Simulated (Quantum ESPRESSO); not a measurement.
# MgS (Niningerite) under biaxial strain, [111] free

How do the gap, the valleys and the masses of MgS (Niningerite) change in a film strained to its substrate, grown along [111]? The cell was relaxed beforehand at this level; its volume lies 4.3 % under that of the starting entry.

Program: Quantum ESPRESSO 7.5. Level of theory: DFT LDA, scalar-relativistic, plane waves, GBRV ultrasoft pseudopotentials. Results are calculated unless marked as measured.

Most raw output is cut from this account.

## (1) Set-up

The structure is cubic, space group Fm-3m (No. 225). Conventional cell: a = 5.128 Å, b = 5.128 Å, c = 5.128 Å, α = 90.00°, β = 90.00°, γ = 90.00°. Mg has 6 S at 2.56 Å nearest. Nearest to S lie 6 Mg at 2.56 Å. Farther neighbours and most contacts between anions are not listed.

## (2) Ground state

The ground state of the cell from which the strained cells are made.

File scf.in:

```
 &control
    calculation='scf',
    prefix='x',
    outdir='./tmp',
    pseudo_dir='./pseudo',
    tprnfor=.true.,
    tstress=.true.,
 /
 &system
    ibrav=0,
    nat=2,
    ntyp=2,
    ecutwfc=45.0,
    ecutrho=270.0,
    occupations='fixed',
    nbnd=10,
 /
 &electrons
    conv_thr=1.0d-12,
    mixing_beta=0.7,
    electron_maxstep=100,
 /
ATOMIC_SPECIES
 Mg     24.3050  Mg.upf
 S      32.0600  S.upf
CELL_PARAMETERS angstrom
     0.000000000    2.564087298    2.564087298
     2.564087298    0.000000000    2.564087298
     2.564087298    2.564087298    0.000000000
ATOMIC_POSITIONS crystal
 Mg     0.000000000   0.000000000   0.000000000
 S      0.500000000   0.500000000   0.500000000
K_POINTS automatic
 6 6 6 0 0 0
```

Run with:

```sh
OMP_NUM_THREADS=1 mpirun -n 4 pw.x -nk 4 -in scf.in > scf.out
```

It took 3.1 s on 4 MPI ranks of Arm Neoverse V1, shared host; peak memory 0.08 GiB.

A gap read on the k-mesh alone can miss the band edges.

This step gave:

```yaml
free_energy: -2032.3623 eV
energy_per_atom: -1016.1811 eV
volume_per_atom: 16.86 Å³
pressure: 0.007000 GPa
gap_on_the_ground_state_mesh: 2.648 eV
```

At this level the gap is 2.65 eV on the k-mesh of the self-consistent run, which can miss the band edges.

## (3) Cell, strain +0 %

The unstrained member of the series.

scf.in, as its differences from that of step 2:

```diff
@@ -14,7 +14,8 @@
     ecutrho=270.0,
-    occupations='fixed',
-    nbnd=10,
+    occupations='smearing',
+    smearing='gaussian',
+    degauss=0.001,
  /
  &electrons
-    conv_thr=1.0d-12,
+    conv_thr=1.0d-10,
     mixing_beta=0.7,
```

The job ended after 2.7 s (4 MPI ranks; peak memory 0.08 GiB; 11 s of CPU time).

The pressure is 0.01 GPa.

The run ends at a pressure of 0.01 GPa.

## (4) Band edges, strain +0 %

Central differences along 13 directions give the curvature at each extremum. Two step lengths are used, which the caption names.

File bands.in:

```
 &control
  verbosity = 'high'
    calculation='bands',
    prefix='x',
    outdir='./tmp',
    pseudo_dir='./pseudo',
 /
 &system
  nbnd = 16
    ibrav=0,
    nat=2,
    ntyp=2,
    ecutwfc=45.0,
    ecutrho=270.0,
    occupations='smearing',
    smearing='gaussian',
    degauss=0.001,
 /
 &electrons
  diago_full_acc = .true.
  diago_thr_init = 1.0d-9
    conv_thr=1.0d-10,
    mixing_beta=0.7,
    electron_maxstep=100,
 /
ATOMIC_SPECIES
 Mg     24.3050  Mg.upf
 S      32.0600  S.upf
CELL_PARAMETERS angstrom
     0.000000000    2.564087298    2.564087298
     2.564087298    0.000000000    2.564087298
     2.564087298    2.564087298    0.000000000
ATOMIC_POSITIONS crystal
 Mg     0.000000000   0.000000000   0.000000000
 S      0.500000000   0.500000000   0.500000000
K_POINTS crystal
 106
   0.000000000 -0.500000000 -0.500000000 1
   0.000000000 -0.483676513 -0.483676513 1
   0.016323487 -0.500000000 -0.483676513 1
   0.016323487 -0.483676513 -0.500000000 1
   0.011542448 -0.488457552 -0.476915104 1
  -0.011542448 -0.488457552 -0.500000000 1
   0.011542448 -0.476915104 -0.488457552 1
  -0.011542448 -0.500000000 -0.488457552 1
      [... 98 more points cut here ...]
```

Run with:

```sh
OMP_NUM_THREADS=1 mpirun -n 4 pw.x -nk 4 -in bands.in > bands.out
```

Elapsed: 8.9 s, on 4 MPI ranks; peak memory 0.08 GiB.

Principal masses from central differences at 0.008 and 0.03 1/Å; none where several bands meet, where no mass tensor could be fitted or where the gap at the point is too small for a parabola; 0.04 and 0.08 1/Å away from Γ, extrapolated to zero step, since the plane-wave count jumps with k. Band extrema:

| band | point | k1 | k2 | k3 | valleys in the zone | degeneracy | E - E_VBM (eV) | direct gap there (eV) | m1 (m_e) | m2 (m_e) | m3 (m_e) | DOS mass of one valley (m_e) | conductivity mass (m_e) | non-parabolicity (1/eV) |
| --- | --- | --- | --- | --- | --- | --- | --- | --- | --- | --- | --- | --- | --- | --- |
| conduction | X | 0 | 0.5 | 0.5 | 3 | 1 | 2.648 | 4.451 | 0.284 | 0.284 | 0.529 | 0.35 | 0.336 | - |
| valence | Γ | 0 | 0 | 0 | 1 | 3 | 0 | 3.828 | - | - | - | - | - | - |

The gap is 2.648 eV. Spin–orbit coupling, left out, would remix the top valence bands.

## (5) Cell, strain -0.5 %

The strain in the plane is imposed. The free axis is adjusted in a few runs until its stress vanishes, with the ions relaxed where symmetry leaves them free; the last run is shown.

The cell differs from the one that the last finished run ended in (α 60.0 → 59.6°, β 60.0 → 59.6°, γ 60.0 → 59.6°; other edges change by under 0.2 %).

scf.in, as its differences from that of step 3:

```diff
@@ -27,5 +27,5 @@
 CELL_PARAMETERS angstrom
-     0.000000000    2.564087298    2.564087298
-     2.564087298    0.000000000    2.564087298
-     2.564087298    2.564087298    0.000000000
+     0.013675132    2.564941994    2.564941994
+     2.564941994    0.013675132    2.564941994
+     2.564941994    2.564941994    0.013675132
 ATOMIC_POSITIONS crystal
```

Run with:

```sh
OMP_NUM_THREADS=1 mpirun -n 4 pw.x -nk 4 -in scf.in > scf.out
```

It took 3.9 s on 4 MPI ranks; peak memory 0.21 GiB.

With a free strain of +0.30 %, built into this cell, the stress on the free axis is gone.

## (6) Band edges, strain -0.5 %

File bands.in:

```
 &control
  verbosity = 'high'
    calculation='bands',
    prefix='x',
    outdir='./tmp',
    pseudo_dir='./pseudo',
 /
 &system
  nbnd = 16
    ibrav=0,
    nat=2,
    ntyp=2,
    ecutwfc=45.0,
    ecutrho=270.0,
    occupations='smearing',
    smearing='gaussian',
    degauss=0.001,
 /
 &electrons
  diago_full_acc = .true.
  diago_thr_init = 1.0d-9
    conv_thr=1.0d-10,
    mixing_beta=0.7,
    electron_maxstep=100,
 /
ATOMIC_SPECIES
 Mg     24.3050  Mg.upf
 S      32.0600  S.upf
CELL_PARAMETERS angstrom
     0.013675132    2.564941994    2.564941994
     2.564941994    0.013675132    2.564941994
     2.564941994    2.564941994    0.013675132
ATOMIC_POSITIONS crystal
 Mg     0.000000000   0.000000000   0.000000000
 S      0.500000000   0.500000000   0.500000000
K_POINTS crystal
 159
   0.000000000  0.500000000  0.500000000 1
   0.000087059  0.516328928  0.516328928 1
   0.016328928  0.500087059  0.516328928 1
   0.016328928  0.516328928  0.500087059 1
   0.011607855  0.511607855  0.523092591 1
  -0.011484736  0.511484736  0.500000000 1
   0.011607855  0.523092591  0.511607855 1
  -0.011484736  0.500000000  0.511484736 1
      [... 151 more points cut here ...]
```

Run with:

```sh
OMP_NUM_THREADS=1 mpirun -n 4 pw.x -nk 4 -in bands.in > bands.out
```

The job ended after 12 s (4 MPI ranks; peak memory 0.21 GiB; 50 s of CPU time).

Principal masses from central differences at 0.008 and 0.03 1/Å; none where several bands meet, where no mass tensor could be fitted or where the gap at the point is too small for a parabola; 0.04 and 0.08 1/Å away from Γ, extrapolated to zero step, since the plane-wave count jumps with k; further search points (duplicates, points on the flank of a listed extremum, points without a mass tensor) are left out. Band extrema:

```
      band  point  k1   k2   k3  valleys in the zone  degeneracy  E - E_VBM (eV)  direct gap there (eV)  m1 (m_e)  m2 (m_e)  m3 (m_e)  DOS mass of one valley (m_e)  conductivity mass (m_e)  non-parabolicity (1/eV)
conduction      X   0  0.5  0.5                    3           1           2.635                  4.445     0.272     0.298      0.53                          0.35                    0.337                        -
   valence      Γ   0    0    0                    1           2               0                  3.858         -         -         -                             -                        -                        -
```

The gap is 2.635 eV, -13 meV against the first member of the series.

## (7) Cell, strain +0.5 %

The cell differs from the one that the last finished run ended in (α 59.6 → 60.3°, β 59.6 → 60.3°, γ 59.6 → 60.3°; other edges change by under 0.2 %).

scf.in, as its differences from that of step 5:

```diff
@@ -27,5 +27,5 @@
 CELL_PARAMETERS angstrom
-     0.013675132    2.564941994    2.564941994
-     2.564941994    0.013675132    2.564941994
-     2.564941994    2.564941994    0.013675132
+    -0.013287670    2.563620064    2.563620064
+     2.563620064   -0.013287670    2.563620064
+     2.563620064    2.563620064   -0.013287670
 ATOMIC_POSITIONS crystal
```

Run with:

```sh
OMP_NUM_THREADS=1 mpirun -n 4 pw.x -nk 4 -in scf.in > scf.out
```

The job ended after 4 s (4 MPI ranks; peak memory 0.21 GiB).

With a free strain of -0.28 %, built into this cell, the stress on the free axis is gone.

## (8) Band edges, strain +0.5 %

File bands.in:

```
 &control
  verbosity = 'high'
    calculation='bands',
    prefix='x',
    outdir='./tmp',
    pseudo_dir='./pseudo',
 /
 &system
  nbnd = 16
    ibrav=0,
    nat=2,
    ntyp=2,
    ecutwfc=45.0,
    ecutrho=270.0,
    occupations='smearing',
    smearing='gaussian',
    degauss=0.001,
 /
 &electrons
  diago_full_acc = .true.
  diago_thr_init = 1.0d-9
    conv_thr=1.0d-10,
    mixing_beta=0.7,
    electron_maxstep=100,
 /
ATOMIC_SPECIES
 Mg     24.3050  Mg.upf
 S      32.0600  S.upf
CELL_PARAMETERS angstrom
    -0.013287670    2.563620064    2.563620064
     2.563620064   -0.013287670    2.563620064
     2.563620064    2.563620064   -0.013287670
ATOMIC_POSITIONS crystal
 Mg     0.000000000   0.000000000   0.000000000
 S      0.500000000   0.500000000   0.500000000
K_POINTS crystal
 106
   0.000000000  0.500000000  0.500000000 1
  -0.000084592  0.516320512  0.516320512 1
   0.016320512  0.499915408  0.516320512 1
   0.016320512  0.516320512  0.499915408 1
   0.011480529  0.511480529  0.523080690 1
  -0.011600160  0.511600160  0.500000000 1
   0.011480529  0.523080690  0.511480529 1
  -0.011600160  0.500000000  0.511600160 1
      [... 98 more points cut here ...]
```

Run with:

```sh
OMP_NUM_THREADS=1 mpirun -n 4 pw.x -nk 4 -in bands.in > bands.out
```

Elapsed: 9.8 s, on 4 MPI ranks; peak memory 0.21 GiB.

Principal masses from central differences at 0.008 and 0.03 1/Å; none where several bands meet, where no mass tensor could be fitted or where the gap at the point is too small for a parabola; 0.04 and 0.08 1/Å away from Γ, extrapolated to zero step, since the plane-wave count jumps with k. Band extrema:

```csv
band,point,k1,k2,k3,valleys in the zone,degeneracy,E - E_VBM (eV),direct gap there (eV),m1 (m_e),m2 (m_e),m3 (m_e),DOS mass of one valley (m_e),conductivity mass (m_e),non-parabolicity (1/eV)
conduction,X,0,0.5,0.5,3,1,2.583,4.384,0.273,0.297,0.528,0.35,0.336,-
valence,Γ,0,0,0,1,1,0,3.718,0.186,2.3,2.3,0.995,0.48,-
```

The gap is 2.583 eV, -64 meV against the first member of the series.

## (9) Cell, strain -1 %

The cell differs from the one that the last finished run ended in (α 60.3 → 59.3°, β 60.3 → 59.3°, γ 60.3 → 59.3°; other edges change by under 0.2 %).

scf.in, as its differences from that of step 7:

```diff
@@ -27,5 +27,5 @@
 CELL_PARAMETERS angstrom
-    -0.013287670    2.563620064    2.563620064
-     2.563620064   -0.013287670    2.563620064
-     2.563620064    2.563620064   -0.013287670
+     0.026996990    2.565443415    2.565443415
+     2.565443415    0.026996990    2.565443415
+     2.565443415    2.565443415    0.026996990
 ATOMIC_POSITIONS crystal
```

Run with:

```sh
OMP_NUM_THREADS=1 mpirun -n 4 pw.x -nk 4 -in scf.in > scf.out
```

Wall time 3.9 s (4 MPI ranks); peak memory 0.21 GiB.

With a free strain of +0.58 %, built into this cell, the stress on the free axis is gone.

## (10) Band edges, strain -1 %

File bands.in:

```
 &control
  verbosity = 'high'
    calculation='bands',
    prefix='x',
    outdir='./tmp',
    pseudo_dir='./pseudo',
 /
 &system
  nbnd = 16
    ibrav=0,
    nat=2,
    ntyp=2,
    ecutwfc=45.0,
    ecutrho=270.0,
    occupations='smearing',
    smearing='gaussian',
    degauss=0.001,
 /
 &electrons
  diago_full_acc = .true.
  diago_thr_init = 1.0d-9
    conv_thr=1.0d-10,
    mixing_beta=0.7,
    electron_maxstep=100,
 /
ATOMIC_SPECIES
 Mg     24.3050  Mg.upf
 S      32.0600  S.upf
CELL_PARAMETERS angstrom
     0.026996990    2.565443415    2.565443415
     2.565443415    0.026996990    2.565443415
     2.565443415    2.565443415    0.026996990
ATOMIC_POSITIONS crystal
 Mg     0.000000000   0.000000000   0.000000000
 S      0.500000000   0.500000000   0.500000000
K_POINTS crystal
 159
   0.000000000  0.500000000  0.500000000 1
   0.000171868  0.516332120  0.516332120 1
   0.016332120  0.500171868  0.516332120 1
   0.016332120  0.516332120  0.500171868 1
   0.011670082  0.511670082  0.523097106 1
  -0.011427024  0.511427024  0.500000000 1
   0.011670082  0.523097106  0.511670082 1
  -0.011427024  0.500000000  0.511427024 1
      [... 151 more points cut here ...]
```

Run with:

```sh
OMP_NUM_THREADS=1 mpirun -n 4 pw.x -nk 4 -in bands.in > bands.out
```

It took 12 s on 4 MPI ranks; peak memory 0.21 GiB.

Principal masses from central differences at 0.008 and 0.03 1/Å; none where several bands meet, where no mass tensor could be fitted or where the gap at the point is too small for a parabola; 0.04 and 0.08 1/Å away from Γ, extrapolated to zero step, since the plane-wave count jumps with k; further search points (duplicates, points on the flank of a listed extremum, points without a mass tensor) are left out. Band extrema:

```
      band  point  k1   k2   k3  valleys in the zone  degeneracy  E - E_VBM (eV)  direct gap there (eV)  m1 (m_e)  m2 (m_e)  m3 (m_e)  DOS mass of one valley (m_e)  conductivity mass (m_e)  non-parabolicity (1/eV)
conduction      X   0  0.5  0.5                    3           1           2.619                  4.437     0.261     0.314     0.532                         0.352                    0.337                        -
   valence      Γ   0    0    0                    1           2               0                  3.887         -         -         -                             -                        -                        -
```

The gap is 2.619 eV, -29 meV against the first member of the series.

## (11) Cell, strain +1 %

The cell differs from the one that the last finished run ended in (α 59.3 → 60.7°, β 59.3 → 60.7°, γ 59.3 → 60.7°; other edges change by under 0.2 %).

scf.in, as its differences from that of step 9:

```diff
@@ -27,5 +27,5 @@
 CELL_PARAMETERS angstrom
-     0.026996990    2.565443415    2.565443415
-     2.565443415    0.026996990    2.565443415
-     2.565443415    2.565443415    0.026996990
+    -0.026712092    2.563016079    2.563016079
+     2.563016079   -0.026712092    2.563016079
+     2.563016079    2.563016079   -0.026712092
 ATOMIC_POSITIONS crystal
```

Run with:

```sh
OMP_NUM_THREADS=1 mpirun -n 4 pw.x -nk 4 -in scf.in > scf.out
```

It took 4 s on 4 MPI ranks; peak memory 0.21 GiB.

With a free strain of -0.56 %, built into this cell, the stress on the free axis is gone.

## (12) Band edges, strain +1 %

File bands.in:

```
 &control
  verbosity = 'high'
    calculation='bands',
    prefix='x',
    outdir='./tmp',
    pseudo_dir='./pseudo',
 /
 &system
  nbnd = 16
    ibrav=0,
    nat=2,
    ntyp=2,
    ecutwfc=45.0,
    ecutrho=270.0,
    occupations='smearing',
    smearing='gaussian',
    degauss=0.001,
 /
 &electrons
  diago_full_acc = .true.
  diago_thr_init = 1.0d-9
    conv_thr=1.0d-10,
    mixing_beta=0.7,
    electron_maxstep=100,
 /
ATOMIC_SPECIES
 Mg     24.3050  Mg.upf
 S      32.0600  S.upf
CELL_PARAMETERS angstrom
    -0.026712092    2.563016079    2.563016079
     2.563016079   -0.026712092    2.563016079
     2.563016079    2.563016079   -0.026712092
ATOMIC_POSITIONS crystal
 Mg     0.000000000   0.000000000   0.000000000
 S      0.500000000   0.500000000   0.500000000
K_POINTS crystal
 106
   0.000000000  0.500000000  0.500000000 1
  -0.000170054  0.516316667  0.516316667 1
   0.016316667  0.499829946  0.516316667 1
   0.016316667  0.516316667  0.499829946 1
   0.011417379  0.511417379  0.523075252 1
  -0.011657873  0.511657873  0.500000000 1
   0.011417379  0.523075252  0.511417379 1
  -0.011657873  0.500000000  0.511657873 1
      [... 98 more points cut here ...]
```

Run with:

```sh
OMP_NUM_THREADS=1 mpirun -n 4 pw.x -nk 4 -in bands.in > bands.out
```

Wall time 9.4 s (4 MPI ranks); peak memory 0.21 GiB.

Principal masses from central differences at 0.008 and 0.03 1/Å; none where several bands meet, where no mass tensor could be fitted or where the gap at the point is too small for a parabola; 0.04 and 0.08 1/Å away from Γ, extrapolated to zero step, since the plane-wave count jumps with k. Band extrema:

```csv
band,point,k1,k2,k3,valleys in the zone,degeneracy,E - E_VBM (eV),direct gap there (eV),m1 (m_e),m2 (m_e),m3 (m_e),DOS mass of one valley (m_e),conductivity mass (m_e),non-parabolicity (1/eV)
conduction,X,0,0.5,0.5,3,1,2.518,4.315,0.263,0.309,0.527,0.35,0.336,-
valence,Γ,0,0,0,1,1,0,3.609,0.187,2.08,2.08,0.931,0.476,-
```

The gap is 2.518 eV, -130 meV against the first member of the series.

## (13) Cell, strain -1.5 %

The cell differs from the one that the last finished run ended in (α 60.7 → 59.0°, β 60.7 → 59.0°, γ 60.7 → 59.0°; other edges change by under 0.2 %).

scf.in, as its differences from that of step 11:

```diff
@@ -27,5 +27,5 @@
 CELL_PARAMETERS angstrom
-    -0.026712092    2.563016079    2.563016079
-     2.563016079   -0.026712092    2.563016079
-     2.563016079    2.563016079   -0.026712092
+     0.040444204    2.566070192    2.566070192
+     2.566070192    0.040444204    2.566070192
+     2.566070192    2.566070192    0.040444204
 ATOMIC_POSITIONS crystal
```

Run with:

```sh
OMP_NUM_THREADS=1 mpirun -n 4 pw.x -nk 4 -in scf.in > scf.out
```

Wall time 3.8 s (4 MPI ranks); peak memory 0.21 GiB; 15 s of CPU time.

With a free strain of +0.87 %, built into this cell, the stress on the free axis is gone.

## (14) Band edges, strain -1.5 %

File bands.in:

```
 &control
  verbosity = 'high'
    calculation='bands',
    prefix='x',
    outdir='./tmp',
    pseudo_dir='./pseudo',
 /
 &system
  nbnd = 16
    ibrav=0,
    nat=2,
    ntyp=2,
    ecutwfc=45.0,
    ecutrho=270.0,
    occupations='smearing',
    smearing='gaussian',
    degauss=0.001,
 /
 &electrons
  diago_full_acc = .true.
  diago_thr_init = 1.0d-9
    conv_thr=1.0d-10,
    mixing_beta=0.7,
    electron_maxstep=100,
 /
ATOMIC_SPECIES
 Mg     24.3050  Mg.upf
 S      32.0600  S.upf
CELL_PARAMETERS angstrom
     0.040444204    2.566070192    2.566070192
     2.566070192    0.040444204    2.566070192
     2.566070192    2.566070192    0.040444204
ATOMIC_POSITIONS crystal
 Mg     0.000000000   0.000000000   0.000000000
 S      0.500000000   0.500000000   0.500000000
K_POINTS crystal
 106
   0.000000000  0.500000000  0.500000000 1
   0.000257476  0.516336110  0.516336110 1
   0.016336110  0.500257476  0.516336110 1
   0.016336110  0.516336110  0.500257476 1
   0.011733437  0.511733437  0.523102749 1
  -0.011369311  0.511369311  0.500000000 1
   0.011733437  0.523102749  0.511733437 1
  -0.011369311  0.500000000  0.511369311 1
      [... 98 more points cut here ...]
```

Run with:

```sh
OMP_NUM_THREADS=1 mpirun -n 4 pw.x -nk 4 -in bands.in > bands.out
```

The job ended after 8.5 s (4 MPI ranks; peak memory 0.21 GiB; 34 s of CPU time).

Principal masses from central differences at 0.008 and 0.03 1/Å; none where several bands meet, where no mass tensor could be fitted or where the gap at the point is too small for a parabola; 0.04 and 0.08 1/Å away from Γ, extrapolated to zero step, since the plane-wave count jumps with k. Band extrema:

```csv
band,point,k1,k2,k3,valleys in the zone,degeneracy,E - E_VBM (eV),direct gap there (eV),m1 (m_e),m2 (m_e),m3 (m_e),DOS mass of one valley (m_e),conductivity mass (m_e),non-parabolicity (1/eV)
conduction,X,0,0.5,0.5,3,1,2.599,4.425,0.25,0.333,0.534,0.354,0.338,-
valence,Γ,0,0,0,1,2,0,3.911,-,-,-,-,-,-
```

The gap is 2.599 eV, -48 meV against the first member of the series.

## (15) Cell, strain +1.5 %

The cell differs from the one that the last finished run ended in (α 59.0 → 61.0°, β 59.0 → 61.0°, γ 59.0 → 61.0°; other edges change by under 0.2 %).

scf.in, as its differences from that of step 13:

```diff
@@ -27,5 +27,5 @@
 CELL_PARAMETERS angstrom
-     0.040444204    2.566070192    2.566070192
-     2.566070192    0.040444204    2.566070192
-     2.566070192    2.566070192    0.040444204
+    -0.040079533    2.562469074    2.562469074
+     2.562469074   -0.040079533    2.562469074
+     2.562469074    2.562469074   -0.040079533
 ATOMIC_POSITIONS crystal
```

Run with:

```sh
OMP_NUM_THREADS=1 mpirun -n 4 pw.x -nk 4 -in scf.in > scf.out
```

Elapsed: 4 s, on 4 MPI ranks; peak memory 0.21 GiB.

With a free strain of -0.84 %, built into this cell, the stress on the free axis is gone.

[end of part 1 of 2]

[Launcher and loader lines and one remark on files are left out of these logs.]

[Logs are printed without paths, hosts, clocks, repeated set-up lines and the standing remarks that a program may print on its own settings, such as how far it seeks lower states.]

[Hosts, paths, dates, database ids (printed as entryN), source tags and the programs' standing remarks are cut or masked in the printed files.]
